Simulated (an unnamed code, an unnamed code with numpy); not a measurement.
# Strain and the band edges of SiO2, part 2 of 2

What does a small strain do to the gap and valleys of SiO2? The cell was relaxed beforehand at this level; its volume lies 1.6 % over that of the starting entry.

unnamed code; DFT PBEsol, scalar-relativistic, plane waves, PAW; PAW set soft_1.

So far, gap on the ground-state mesh (eV): step 2 (tight relaxation) 5.72; step 3 (curvature at the band edges) 5.72.

### 7. Strained cell: along x, -0.5 %

The same strain reversed: the difference of the two runs gives the linear term.

The cell differs from the one that the last finished run ended in (a 4.975 → 4.925 Å, b 4.956 → 4.944 Å, γ 120.1 → 119.9°).

Input file input.yaml:

```yaml
crystal:
  lattice:
    - [4.9252088595, 0.0, 0.0]
    - [-2.4626044297, 4.286789941, 0.0]
    - [0.0, 0.0, 5.4422629974]
  atoms:
    - { symbol: Si, position: [0.0, 0.4704571703, 0.3333333333] }
    - { symbol: Si, position: [0.5295428297, 0.5295428297, 0.0] }
    - { symbol: Si, position: [0.4704571703, 0.0, 0.6666666667] }
    - { symbol: O, position: [0.1457972606, 0.7332317651, 0.5476823893] }
    - { symbol: O, position: [0.5874345046, 0.8542027394, 0.8810157226] }
    - { symbol: O, position: [0.2667682349, 0.4125654954, 0.214349056] }
    - { symbol: O, position: [0.4125654954, 0.2667682349, 0.785650944] }
    - { symbol: O, position: [0.8542027394, 0.5874345046, 0.1189842774] }
    - { symbol: O, position: [0.7332317651, 0.1457972606, 0.4523176107] }
kpoints:
  mp_grid: { grid: [6, 6, 4] }
hamiltonian:
  xc: pbesol
  pseudopotentials: { kind: paw, paw: { folder: soft_1 }, xc_functional: pbe }
scf:
  occupations: { method: gaussian, width: 0.01 }
  n_extra_bands: 9
output:
  forces: true
  stress: true
  eigenvalues: true
  eigenstates: { kpoints: [[0.0, 0.0, 0.0], [0.333333333, 0.333333333, 0.0]] }
  write_potential: true
  volumetric_format: npy
basis:
  ecutwfc: 600.0
relax:
  adjacent_minimum: "off"
  f_tol: 0.002
  max_steps: 30
```

On the command line:

```console
dft run input.yaml --threads 4 --pin off --max-ram 16384MiB --backend cpu --events-out ev --progress --plain --runs-dir out
```

Numbers of over 12 decimals in the logs are rounded to 6 here.

The program printed:

```text
[...]
Crystal: 9 atoms, lattice volume = 114.904 Å³
Basis set: ecut = 600 eV, 3821 PW (Γ), exchange–correlation on 80×80×90 points (8 copies of the dense FFT grid, shifted against one another)
Bands: 33, of which v1, the nominal top of the filled ones, is band 24 counted from 1 (23 counted from 0)
Symmetry: 2 space group operations
[...]
- { symbol: Si, position: [0.530297, 0.529937, -0.000292289] }
    - { symbol: Si, position: [0.469059, 0, 0.666667] }
    - { symbol: O, position: [0.143347, 0.732804, 0.548135] }
    - { symbol: O, position: [0.586944, 0.854688, 0.881480] }
    - { symbol: O, position: [0.270022, 0.412850, 0.216785] }
    - { symbol: O, position: [0.410543, 0.267196, 0.785199] }
    - { symbol: O, position: [0.857173, 0.587150, 0.116549] }
    - { symbol: O, position: [0.732256, 0.145312, 0.451854] }
[key lines of the parts left out:]
SCF converged after 5 iterations
Free energy (F): -5239.904978 eV
Fermi energy:    5.151453 eV
P = ⅓ Tr σ = 0.1471 GPa (1.471 kbar)
```

The job ended after 32 s (4 threads of Arm Neoverse V1, shared host; peak memory 0.6 GiB).

The steps of the relaxation:

```
step  energy less that of the first step (eV)  largest force component (eV/Å)
   1                                   0.0000                          0.1387
   2                                  -0.0009                          0.0836
   3                                  -0.0023                          0.0053
   4                                  -0.0023                          0.0005
```

The run keeps the 2 symmetry operations that it works with, so distortions that break them were not tested.

The atoms that moved most (Å):

```
atom      dx      dy      dz  length
  O8   0.015  -0.001  -0.013   0.020
  O6   0.015   0.001   0.013   0.020
  O7  -0.011   0.002  -0.002   0.011
  O4  -0.011  -0.002   0.002   0.011
 Si3  -0.007   0.000   0.000   0.007
```

The relaxed structure:

```xyz
9
Lattice="4.9252 0.0000 0.0000 -2.4626 4.2868 0.0000 0.0000 0.0000 5.4423" Properties=species:S:1:pos:R:3 pbc="T T T"
Si   -1.1558    2.0151    1.8157
Si    1.3068    2.2717   -0.0016
Si    2.3102    0.0000    3.6282
O    -1.0986    3.1414    2.9831
O     0.7861    3.6639    4.7972
O     0.3132    1.7698    1.1798
O     1.3640    1.1454    4.2733
O     2.7758    2.5170    0.6343
O     3.2487    0.6229    2.4591
```

From the run's Fermi level; bands 1 to 24 are filled. Levels at the listed points:

```
    k1      k2  k3  band 22 (eV)  band 23 (eV)  band 24 (eV)  band 25 (eV)  band 26 (eV)  band 27 (eV)
     0       0   0        -3.569        -3.184        -3.163         2.867         6.189         6.208
0.3333  0.3333   0        -3.299        -3.289        -2.867         5.761         5.766         6.298
```

The relaxation ends 0.3 meV an atom lower, with a largest force component of 5.0e-4 eV/Å.

### 8. Strained cell: along z, +0.5 %

A stretch along z gives the potentials and stresses for that axis.

The cell differs from the one that the last finished run ended in (a 4.925 → 4.950 Å, c 5.442 → 5.469 Å; other edges change by under 0.2 %).

Edit input.yaml of step 7 so:

```diff
@@ -2,5 +2,5 @@
   lattice:
-    - [4.9252088595, 0.0, 0.0]
-    - [-2.4626044297, 4.286789941, 0.0]
-    - [0.0, 0.0, 5.4422629974]
+    - [4.9499586527, 0.0, 0.0]
+    - [-2.4749793264, 4.286789941, 0.0]
+    - [0.0, 0.0, 5.4694743124]
   atoms:
```

The program printed:

```text
[...]
Crystal: 9 atoms, lattice volume = 116.059 Å³
Basis set: ecut = 600 eV, 3861 PW (Γ), exchange–correlation on 80×80×90 points (8 copies of the dense FFT grid, shifted against one another)
Bands: 33, of which v1, the nominal top of the filled ones, is band 24 counted from 1 (23 counted from 0)
Symmetry: 6 space group operations
[...]
- { symbol: Si, position: [0.528598, 0.528598, 0] }
    - { symbol: Si, position: [0.471402, 0, 0.666667] }
    - { symbol: O, position: [0.147492, 0.734691, 0.546171] }
    - { symbol: O, position: [0.587199, 0.852508, 0.879504] }
    - { symbol: O, position: [0.265309, 0.412801, 0.212837] }
    - { symbol: O, position: [0.412801, 0.265309, 0.787163] }
    - { symbol: O, position: [0.852508, 0.587199, 0.120496] }
    - { symbol: O, position: [0.734691, 0.147492, 0.453829] }
[key lines of the parts left out:]
SCF converged after 4 iterations
Free energy (F): -5239.904834 eV
Fermi energy:    5.046767 eV
P = ⅓ Tr σ = -0.1763 GPa (-1.763 kbar)
```

Run time: 20 s. Hardware: 4 threads; peak memory 0.51 GiB.

From the run's Fermi level; bands 1 to 24 are filled. Levels at the listed points:

```
    k1      k2  k3  band 22 (eV)  band 23 (eV)  band 24 (eV)  band 25 (eV)  band 26 (eV)  band 27 (eV)
     0       0   0        -3.493        -3.169        -3.169         2.856         6.195         6.195
0.3333  0.3333   0        -3.285        -3.285        -2.856         5.746         5.746         6.279
```

### 9. Strained cell: along z, -0.5 %

The same strain reversed: the difference of the two runs gives the linear term.

The cell differs from the one that the last finished run ended in (c 5.469 → 5.415 Å).

Edit input.yaml of step 8 so:

```diff
@@ -4,3 +4,3 @@
     - [-2.4749793264, 4.286789941, 0.0]
-    - [0.0, 0.0, 5.4694743124]
+    - [0.0, 0.0, 5.4150516824]
   atoms:
```

The program printed:

```text
[...]
Crystal: 9 atoms, lattice volume = 114.904 Å³
Basis set: ecut = 600 eV, 3837 PW (Γ), exchange–correlation on 80×80×90 points (8 copies of the dense FFT grid, shifted against one another)
Bands: 33, of which v1, the nominal top of the filled ones, is band 24 counted from 1 (23 counted from 0)
Symmetry: 6 space group operations
[...]
- { symbol: Si, position: [0.530464, 0.530464, 0] }
    - { symbol: Si, position: [0.469536, 0, 0.666667] }
    - { symbol: O, position: [0.144145, 0.731818, 0.549187] }
    - { symbol: O, position: [0.587674, 0.855855, 0.882520] }
    - { symbol: O, position: [0.268182, 0.412326, 0.215854] }
    - { symbol: O, position: [0.412326, 0.268182, 0.784146] }
    - { symbol: O, position: [0.855855, 0.587674, 0.117480] }
    - { symbol: O, position: [0.731818, 0.144145, 0.450813] }
[key lines of the parts left out:]
SCF converged after 6 iterations
Free energy (F): -5239.904819 eV
Fermi energy:    5.154320 eV
P = ⅓ Tr σ = 0.1735 GPa (1.735 kbar)
```

The job ended after 20 s (4 threads; peak memory 0.51 GiB; 76 s of CPU time).

From the run's Fermi level; bands 1 to 24 are filled. Levels at the listed points:

```
    k1      k2  k3  band 22 (eV)  band 23 (eV)  band 24 (eV)  band 25 (eV)  band 26 (eV)  band 27 (eV)
     0       0   0        -3.595        -3.178        -3.178         2.865         6.199         6.199
0.3333  0.3333   0        -3.291        -3.291        -2.865         5.763         5.763         6.294
```

### 10. Deformation potentials

Levels of different cells share no zero. Differences between bands need none; single edges are taken against the potential at the nuclei.

This step: DFT PBEsol, scalar-relativistic, plane waves, PAW; PAW set soft_1 (unnamed code with numpy post-processing).

This step gave:

| Quantity | Value |
| --- | --- |
| modulus for uniform scaling (Voigt) | 31.8 GPa |
| conduction volume potential | -1.456 eV, from the electrostatic potential at the nuclei |
| valence volume potential | 0.909 eV, from the electrostatic potential at the nuclei |
| longitudinal constants | 75.7, 75.7, 91.1 GPa, along x, y and z of the run's Cartesian frame, ions relaxed |
| effective acoustic potentials | 1.51, 0.88 eV, electrons and holes, as the scattering model takes them: the volume part, with a shear part where a uniaxial potential or b and d were obtained; below cubic symmetry the r.m.s. over the strain directions that were run, each counted once |
| bulk modulus | 31.5 GPa |
| volume deformation potential of the gap | -2.365 eV, dE_gap/dlnV |
| pressure coefficient of the gap | 76.3 meV/GPa |

Central differences at +-0.005; hydro per unit volume strain; mean over a degenerate set; potential at the nuclei: smooth potential under a Gaussian of 0.2 Å, mean over atoms; neither reference gives absolute potentials. Deformation, by row:

```
strain        band  point  kx (Å⁻¹)  ky (Å⁻¹)  kz (Å⁻¹)  dE/d(strain), from the electrostatic potential at the nuclei (eV)  the same from the deepest semicore band (eV)  lowest branch less the mean (eV)  highest branch less the mean (eV)
 hydro  conduction      Γ         0         0         0                                                             -1.456                                             -                                 -                                  -
 hydro     valence      K    -0.846         0         0                                                              0.909                                             -                                 -                                  -
    xx  conduction      Γ         0         0         0                                                             -1.348                                             -                                 -                                  -
    xx     valence      K    -0.846         0         0                                                              1.215                                             -                                 -                                  -
    zz  conduction      Γ         0         0         0                                                              -1.66                                             -                                 -                                  -
    zz     valence      K    -0.846         0         0                                                              0.276                                             -                                 -                                  -
```

One per cent more volume, by uniform scaling, moves the gap of 5.72 eV by -24 meV.

### 11. Summary of results

| Quantity | Value |
| --- | --- |
| modulus for uniform scaling (Voigt) | 31.8 GPa |
| conduction volume potential | -1.456 eV, from the electrostatic potential at the nuclei |
| valence volume potential | 0.909 eV, from the electrostatic potential at the nuclei |
| longitudinal constants | 75.7, 75.7, 91.1 GPa, along x, y and z of the run's Cartesian frame, ions relaxed |
| effective acoustic potentials | 1.51, 0.88 eV, electrons and holes, as the scattering model takes them: the volume part, with a shear part where a uniaxial potential or b and d were obtained; below cubic symmetry the r.m.s. over the strain directions that were run, each counted once |
| bulk modulus | 31.5 GPa |
| volume deformation potential of the gap | -2.365 eV, dE_gap/dlnV |
| pressure coefficient of the gap | 76.3 meV/GPa |

In words: The gap changes by -2.37 eV per unit of uniform volume strain, and by 76 meV per GPa of hydrostatic pressure. Uniform shrinking of the cell opens the gap. Differences between bands need no reference. Shifts of a single edge depend on the reference, and the one used here is not absolute. The PAW files were made for PBE, whichever functional acts on the valence electrons.

[Launcher and loader lines and one remark on files are left out of these logs.]

[Logs are printed without paths, hosts, clocks, repeated set-up lines and the standing remarks that a program may print on its own settings, such as how far it seeks lower states.]

[Hosts, paths, dates, database ids (printed as entryN), source tags and the programs' standing remarks are cut or masked in the printed files.]
